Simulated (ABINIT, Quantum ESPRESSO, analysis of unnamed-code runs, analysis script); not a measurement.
## Where H_i puts its levels in MgH2 (P4_2/mnm) (Quantum ESPRESSO)

At which Fermi levels does H_i in MgH2 (P4_2/mnm) change its charge? Model: a cell of 72 host atoms with 1 H put in.

Program: Quantum ESPRESSO 7.5. Level of theory: Quantum ESPRESSO plane-wave DFT, PBEsol, GBRV 1.5 PBEsol potentials. Results are calculated unless marked as measured.

### Step 1. The starting structure

The cell holds 73 atoms: 24 Mg and 49 H. Cell: a = 8.950 Å, b = 8.950 Å, c = 9.023 Å, α = 90.0°, β = 90.0°, γ = 90.0°. It derives from MgH2 (space group P4_2/mnm). Nearest the centre at fractional (0.250, 0.000, 0.750): H73 at 0.00 Å, H36 at 1.79 Å, H16 at 1.79 Å, H17 at 1.79 Å, H33 at 1.79 Å, Mg31 at 2.36 Å, Mg14 at 2.36 Å, Mg13 at 2.36 Å.

Structure file:

```xyz
73
Lattice="8.9503 0.0000 0.0000 0.0000 8.9503 0.0000 0.0000 0.0000 9.0228" Properties=species:S:1:pos:R:3 pbc="T T T"
Mg    2.2376    2.2376    1.5038
Mg    0.0000    0.0000    0.0000
H     3.1127    3.1127    0.0000
H     3.6000    0.8752    1.5038
H     1.3624    1.3624    0.0000
H     0.8752    3.6000    1.5038
Mg    2.2376    2.2376    4.5114
Mg    0.0000    0.0000    3.0076
H     3.1127    3.1127    3.0076
H     3.6000    0.8752    4.5114
H     1.3624    1.3624    3.0076
H     0.8752    3.6000    4.5114
Mg    2.2376    2.2376    7.5190
Mg    0.0000    0.0000    6.0152
H     3.1127    3.1127    6.0152
H     3.6000    0.8752    7.5190
H     1.3624    1.3624    6.0152
H     0.8752    3.6000    7.5190
Mg    2.2376    6.7128    1.5038
Mg    0.0000    4.4752    0.0000
H     3.1127    7.5879    0.0000
H     3.6000    5.3503    1.5038
H     1.3624    5.8376    0.0000
H     0.8752    8.0752    1.5038
Mg    2.2376    6.7128    4.5114
Mg    0.0000    4.4752    3.0076
H     3.1127    7.5879    3.0076
H     3.6000    5.3503    4.5114
H     1.3624    5.8376    3.0076
H     0.8752    8.0752    4.5114
Mg    2.2376    6.7128    7.5190
Mg    0.0000    4.4752    6.0152
H     3.1127    7.5879    6.0152
H     3.6000    5.3503    7.5190
H     1.3624    5.8376    6.0152
H     0.8752    8.0752    7.5190
Mg    6.7128    2.2376    1.5038
Mg    4.4752    0.0000    0.0000
H     7.5879    3.1127    0.0000
H     8.0752    0.8752    1.5038
H     5.8376    1.3624    0.0000
H     5.3503    3.6000    1.5038
Mg    6.7128    2.2376    4.5114
Mg    4.4752    0.0000    3.0076
H     7.5879    3.1127    3.0076
H     8.0752    0.8752    4.5114
H     5.8376    1.3624    3.0076
H     5.3503    3.6000    4.5114
Mg    6.7128    2.2376    7.5190
Mg    4.4752    0.0000    6.0152
H     7.5879    3.1127    6.0152
H     8.0752    0.8752    7.5190
H     5.8376    1.3624    6.0152
H     5.3503    3.6000    7.5190
Mg    6.7128    6.7128    1.5038
Mg    4.4752    4.4752    0.0000
H     7.5879    7.5879    0.0000
H     8.0752    5.3503    1.5038
H     5.8376    5.8376    0.0000
H     5.3503    8.0752    1.5038
Mg    6.7128    6.7128    4.5114
Mg    4.4752    4.4752    3.0076
H     7.5879    7.5879    3.0076
H     8.0752    5.3503    4.5114
H     5.8376    5.8376    3.0076
H     5.3503    8.0752    4.5114
Mg    6.7128    6.7128    7.5190
Mg    4.4752    4.4752    6.0152
H     7.5879    7.5879    6.0152
H     8.0752    5.3503    7.5190
H     5.8376    5.8376    6.0152
H     5.3503    8.0752    7.5190
H     2.2376    0.0000    6.7671
```

The host's dielectric constants go in as inputs: (4.17, 4.17, 4.22) along x, y and z for the electrons alone, (12.03, 12.03, 8.56) along x, y and z with the ions, from a response run on this crystal (DFPT, PBEsol, ph.x of Quantum ESPRESSO) at that run's own cell.

The cell's shortest repeat is 9.0 Å.

### Step 2. Quantum ESPRESSO: the charge states

Each charge needs its own total energy at its own relaxed structure. The first state starts from small random displacements of the atoms near the defect, and the others from the structure of a charge already relaxed. A uniform background keeps charged cells neutral.

Method: Quantum ESPRESSO plane-wave DFT, PBEsol, GBRV 1.5 PBEsol potentials. One state in full; the table below says how the others differ.

pw.in

```
&CONTROL
  calculation = 'relax'
  prefix = 'pwscf'
  outdir = './tmp'
  pseudo_dir = './pseudo'
  tprnfor = .true.
  disk_io = 'low'
  nstep = 70
  forc_conv_thr = 0.00078
  etot_conv_thr = 0.0001
/
&SYSTEM
  ibrav = 0
  nat = 73
  ntyp = 2
  ecutwfc = 40
  ecutrho = 324
  nbnd = 149
  occupations = 'fixed'
  tot_charge = -1
  nosym = .true.
/
&ELECTRONS
  conv_thr = 7d-08
  electron_maxstep = 100
  mixing_beta = 0.5
/
&IONS
  ion_dynamics = 'bfgs'
/
ATOMIC_SPECIES
Mg    24.3050 mg_pbesol_v1.4.uspp.F.UPF
H      1.0080 h_pbesol_v1.4.uspp.F.UPF
CELL_PARAMETERS angstrom
   8.9503421992    0.0000000000    0.0000000000
   0.0000000000    8.9503421992    0.0000000000
   0.0000000000    0.0000000000    9.0228203409
ATOMIC_POSITIONS crystal
Mg     0.2500000000    0.2500000000    0.1666666667
Mg     0.0000941593    0.0031336973   -0.0045865696
[... 2 atom lines left out ...]
H      0.1479017935    0.1489441119    0.0013385848
[... 4 atom lines left out ...]
H      0.3989950137    0.0986856450    0.4955657438
[... 2 atom lines left out ...]
Mg     0.2462279618    0.2539633079    0.8322147637
Mg    -0.0030617576    0.0018419548    0.6709264088
[... 1 atom line left out ...]
H      0.4046562115    0.1010018201    0.8371612875
H      0.1544950481    0.1482305605    0.6698214147
[... 3 atom lines left out ...]
H      0.3484507612    0.8508181249    0.0046020689
[... 9 atom lines left out ...]
Mg     0.2554542729    0.7510245427    0.8326990592
[... 1 atom line left out ...]
H      0.3453101600    0.8495048803    0.6619998724
[... 2 atom lines left out ...]
H      0.0994297970    0.9001337225    0.8382060177
[... 13 atom lines left out ...]
Mg     0.4946168433   -0.0014578499    0.6663468848
[... 22 atom lines left out ...]
H      0.2520295812   -0.0051909932    0.7503738227
K_POINTS crystal
1
0.25 0.25 0.25 1.0
```

pp_potential.in

```
&INPUTPP
  prefix = 'pwscf'
  outdir = './tmp'
  filplot = 'potential.dat'
  plot_num = 11
/
&PLOT
  nfile = 1
  filepp(1) = 'potential.dat'
  iflag = 3
  output_format = 6
  fileout = 'potential.cube'
/
```

Run with:

```sh
$ OMP_NUM_THREADS=1 mpirun -n 8 pw.x -in pw.in > pw.out
$ OMP_NUM_THREADS=1 mpirun -n 8 pp.x -in pp_potential.in > pp_potential.out
```

The log of the run:

```text
[shortened: banners, details of potentials and solvers, and blank lines are left out]
     bravais-lattice index     =            0
     lattice parameter (alat)  =      16.9137  a.u.
     unit-cell volume          =    4877.7349 (a.u.)^3
     number of atoms/cell      =           73
     number of atomic types    =            2
     number of electrons       =       290.00
     number of Kohn-Sham states=          149
     kinetic-energy cutoff     =      40.0000  Ry
     charge density cutoff     =     324.0000  Ry
     scf convergence threshold =      7.0E-08
     mixing beta               =       0.5000
     number of iterations used =            8  plain     mixing
     energy convergence thresh.=      1.0E-04
     force convergence thresh. =      7.8E-04
     Exchange-correlation= SLA  PW   PSX  PSC
                           (   1   4  10   8   0   0   0)
     nstep                     =           70
     crystal axes: (cart. coord. in units of alat)
               a(1) = (   1.000000   0.000000   0.000000 )
               a(2) = (   0.000000   1.000000   0.000000 )
               a(3) = (   0.000000   0.000000   1.008098 )
     PseudoPot. # 1 for Mg read from file:
     mg_pbesol_v1.4.uspp.F.UPF
     Pseudo is Ultrasoft, Zval = 10.0
[...]
PseudoPot. # 2 for H  read from file:
     h_pbesol_v1.4.uspp.F.UPF
     Pseudo is Ultrasoft, Zval =  1.0
     atomic species   valence    mass     pseudopotential
     Mg               10.00    24.30500     Mg( 1.00)
     H                 1.00     1.00800     H ( 1.00)
     No symmetry found
     site n.     atom                  positions (alat units)
[...]
Total force =     0.004292     Total SCF correction =     0.000035
[...]
number of scf cycles    =  27
     number of bfgs steps    =  26
     energy             old  =   -3059.7237199574 Ry
     energy             new  =   -3059.7237744836 Ry
     CASE: energy            _new < energy            _old
     new trust radius        =       0.0050682116 bohr
[...]
ATOMIC_POSITIONS (crystal)
Mg               0.2491733970        0.2491801125        0.1621375744
[...]
Self-consistent Calculation
     iteration #  1     ecut=    40.00 Ry     beta= 0.50
     total energy              =   -3059.72380765 Ry
     estimated scf accuracy    <       0.00001872 Ry
     iteration #  2     ecut=    40.00 Ry     beta= 0.50
[...]
total energy              =   -3059.72380916 Ry
     estimated scf accuracy    <          2.0E-09 Ry
     iteration #  6     ecut=    40.00 Ry     beta= 0.50
[...]
k = 0.2500 0.2500 0.2480 ( 20853 PWs)   bands (ev):
   -71.5633 -71.5525 -71.5434 -71.5410 -71.5361 -71.5339 -71.5338 -71.5281
[...]
highest occupied, lowest unoccupied level (ev):     2.8566    5.5615
!    total energy              =   -3059.72380916 Ry
     estimated scf accuracy    <          1.5E-10 Ry
[...]
convergence has been achieved in   6 iterations
     Forces acting on atoms (cartesian axes, Ry/au):
     atom    1 type  1   force =    -0.00023994    0.00023333   -0.00037961
[...]
Total force =     0.003691     Total SCF correction =     0.000033
[...]
bfgs converged in  28 scf cycles and  27 bfgs steps
[...]
End of BFGS Geometry Optimization
     Final energy             =   -3059.7238091601 Ry
[...]
ATOMIC_POSITIONS (crystal)
Mg               0.2491733970        0.2491801125        0.1621375744
[...]
JOB DONE.
```

Wall time 7.3 min (8 MPI ranks of Arm Neoverse V2, shared host); peak memory 3 GiB; 59 min of CPU time.

The runs, on 8 MPI ranks of Arm Neoverse V2, shared host:

| charge | moment held (μB) | k-points | occupations | outcome | force calls | largest force component (eV/Å) | time |
| --- | --- | --- | --- | --- | --- | --- | --- |
| −1 | no spin | one point at (¼, ¼, ¼) | fixed | converged | 28 | 0.019 | 7.3 min |
| +1 | no spin | one point at (¼, ¼, ¼) | fixed | converged | 57 | 0.019 | 15 min |
| 0 | 1 | one point at (¼, ¼, ¼) | fixed | converged | 25 | 0.019 | 14 min |

### Step 3. Corrections and levels

A charged cell interacts with its periodic copies and the background. The energy of a point charge, screened by the host's static dielectric constant, removes the leading part. The potential at far atoms (Gaussian weight of 0.7 Å), less the host's and less the model's, gives a shift, which enters times the charge.

The host is the defect-free supercell at the same k-points; band edges come from the unit cell, dense mesh. Chemical potentials: H (H2 molecule) and Mg (hcp), in the same program.

Quantum ESPRESSO, by state, in eV:

| charge | moment (μB) | energy over the host, electrons at the valence top | point-charge term | shift at far sites | its spread | correction |
| --- | --- | --- | --- | --- | --- | --- |
| −1 | 0 | -11.914 | 0.210 | 0.081 | 0.110 | 0.128 |
| +1 | 0 | -16.936 | 0.210 | -0.023 | 0.130 | 0.186 |
| 0 | 1 | -13.416 | 0.000 | 0.027 | 0.030 | 0.000 |

Potentials at atomic sites for charge −1, some of the atoms:

| atom | distance from the model charge, at the starting site (Å) | potential less the host's (eV) | point-charge model (eV) |
| --- | --- | --- | --- |
| Mg31 | 2.133 | 0.074 | 0.253 |
| H36 | 2.270 | 0.162 | 0.208 |
| H10 | 2.706 | 0.035 | 0.066 |
| Mg25 | 3.262 | 0.025 | 0.011 |
| H18 | 3.860 | 0.406 | 0.013 |
| H66 | 3.932 | 0.286 | -0.028 |
| H27 | 4.143 | 0.008 | -0.065 |
| Mg8 | 4.338 | -0.035 | -0.072 |
| H70 | 4.804 | 0.158 | -0.041 |
| H9 | 4.973 | -0.102 | -0.090 |
| Mg32 | 5.008 | 0.027 | -0.029 |
| H48 | 5.266 | 0.192 | -0.079 |
| Mg56 | 5.442 | 0.036 | -0.070 |
| H58 | 6.049 | -0.010 | -0.112 |
| Mg37 | 6.244 | -0.040 | -0.109 |

Levels between the charges obtained, the lowest state of each, in eV from the valence top:

| level | corrected | uncorrected |
| --- | --- | --- |
| (+1/0) | 3.334 | 3.520 |
| (0/−1) | 1.630 | 1.502 |

Limit set by the element alone; other compounds of these elements are not counted. Chemical potentials from the elements' reference states: H 0.00 eV, Mg -0.66 eV. Formation energies (H-rich), with the Fermi level at the valence top and at the conduction bottom (gap 3.52 eV):

| charge | at valence top (eV) | at conduction bottom (eV) | correction included (eV) |
| --- | --- | --- | --- |
| +1 | -1.16 | 2.36 | 0.19 |
| 0 | 2.18 | 2.18 | 0.00 |
| −1 | 3.81 | 0.28 | 0.13 |

(Fermi level (eV), lowest formation energy (eV)): (0.00, -1.16), (0.32, -0.84), (0.64, -0.52), (0.96, -0.20), (1.28, 0.12), (1.60, 0.44), (1.92, 0.76), (2.24, 1.08), (2.56, 1.24), (2.88, 0.92), (3.20, 0.60), (3.52, 0.28)

Limit set by the element alone; other compounds of these elements are not counted. Chemical potentials from the elements' reference states: Mg 0.00 eV, H -0.33 eV. Formation energies (Mg-rich), with the Fermi level at the valence top and at the conduction bottom (gap 3.52 eV):

| charge | at valence top (eV) | at conduction bottom (eV) | correction included (eV) |
| --- | --- | --- | --- |
| +1 | -0.83 | 2.69 | 0.19 |
| 0 | 2.51 | 2.51 | 0.00 |
| −1 | 4.14 | 0.62 | 0.13 |

```
Fermi level (eV)  lowest formation energy (eV)
            0.00                         -0.83
            0.32                         -0.51
            0.64                         -0.19
            0.96                          0.13
            1.28                          0.45
            1.60                          0.77
            1.92                          1.09
            2.24                          1.41
            2.56                          1.58
            2.88                          1.26
            3.20                          0.94
            3.52                          0.62
```

### Step 4. Summary of results

```json
{
 "gap of the host": "3.52 eV",
 "level (plus 1/minus 1)": "2.48 eV above the valence top",
 "formation energy at charge plus 1, Fermi level at the valence top, the exchanged atoms from their elements": "-1.16 eV",
 "formation energy at charge 0, Fermi level at the valence top, the exchanged atoms from their elements": "2.18 eV",
 "formation energy at charge minus 1, Fermi level at the valence top, the exchanged atoms from their elements": "3.81 eV"
}
```

What this shows: With Quantum ESPRESSO, H_i has (+1/−1) at 2.48 eV above the valence top, in a gap of 3.52 eV (charges −1 to +1 were run). The largest correction, 0.186 eV at charge +1, is 0.210 eV from the point charge and -0.023 eV from the shift. The step into charge 0 lies higher than the step out of it, so by these energies that charge is never the lowest (negative-U order). (+1/0) stands at 3.33 eV corrected and at 3.49 eV with the shift of the neutral cell alone; the second value is within 0.25 eV of a band edge or past it. The correction assumes a bound carrier. The largest move off an ideal site is 0.2 Å at charge 0 and 1.4 Å at +1; each charge was relaxed from one start, so a lower structure may have been missed. The added atom ends up to 1.4 Å from its starting site, where the model charge stands; other sites weren't tried, so a charge may sit in a place that isn't its lowest. The potential shift scatters over the far sites; times the charge that is up to 0.13 eV, a measure of how far the corrections hold. Under H-rich conditions the lowest formation energy of the charges run is negative for Fermi levels from 0.00 to 1.16 eV. Under Mg-rich conditions the lowest formation energy of the charges run is negative for Fermi levels from 0.00 to 0.83 eV. The elemental reference is the H2 molecule, taken at 0 K, with no correction of the binding and no zero-point energy. Keep in mind: one k-point off the zone centre stands for the whole zone; periodic copies of the defect are only 9.0 Å apart; PBEsol makes the gap too small and tends to spread out bound carriers.

[Logs are printed without paths, hosts, clocks, repeated set-up lines and the standing remarks that a program may print on its own settings, such as how far it seeks lower states.]

[Hosts, paths, dates, database ids (printed as entryN), source tags and the programs' standing remarks are cut or masked in the printed files.]

[Where a table of states has a column of steps, it counts the stored structures, which are thinned; the runs took as many ionic steps or more.]

[For some hosts the program warned that the k-mesh of the response run may be too coarse for force constants and the static dielectric constant; such warnings are not shown here.]
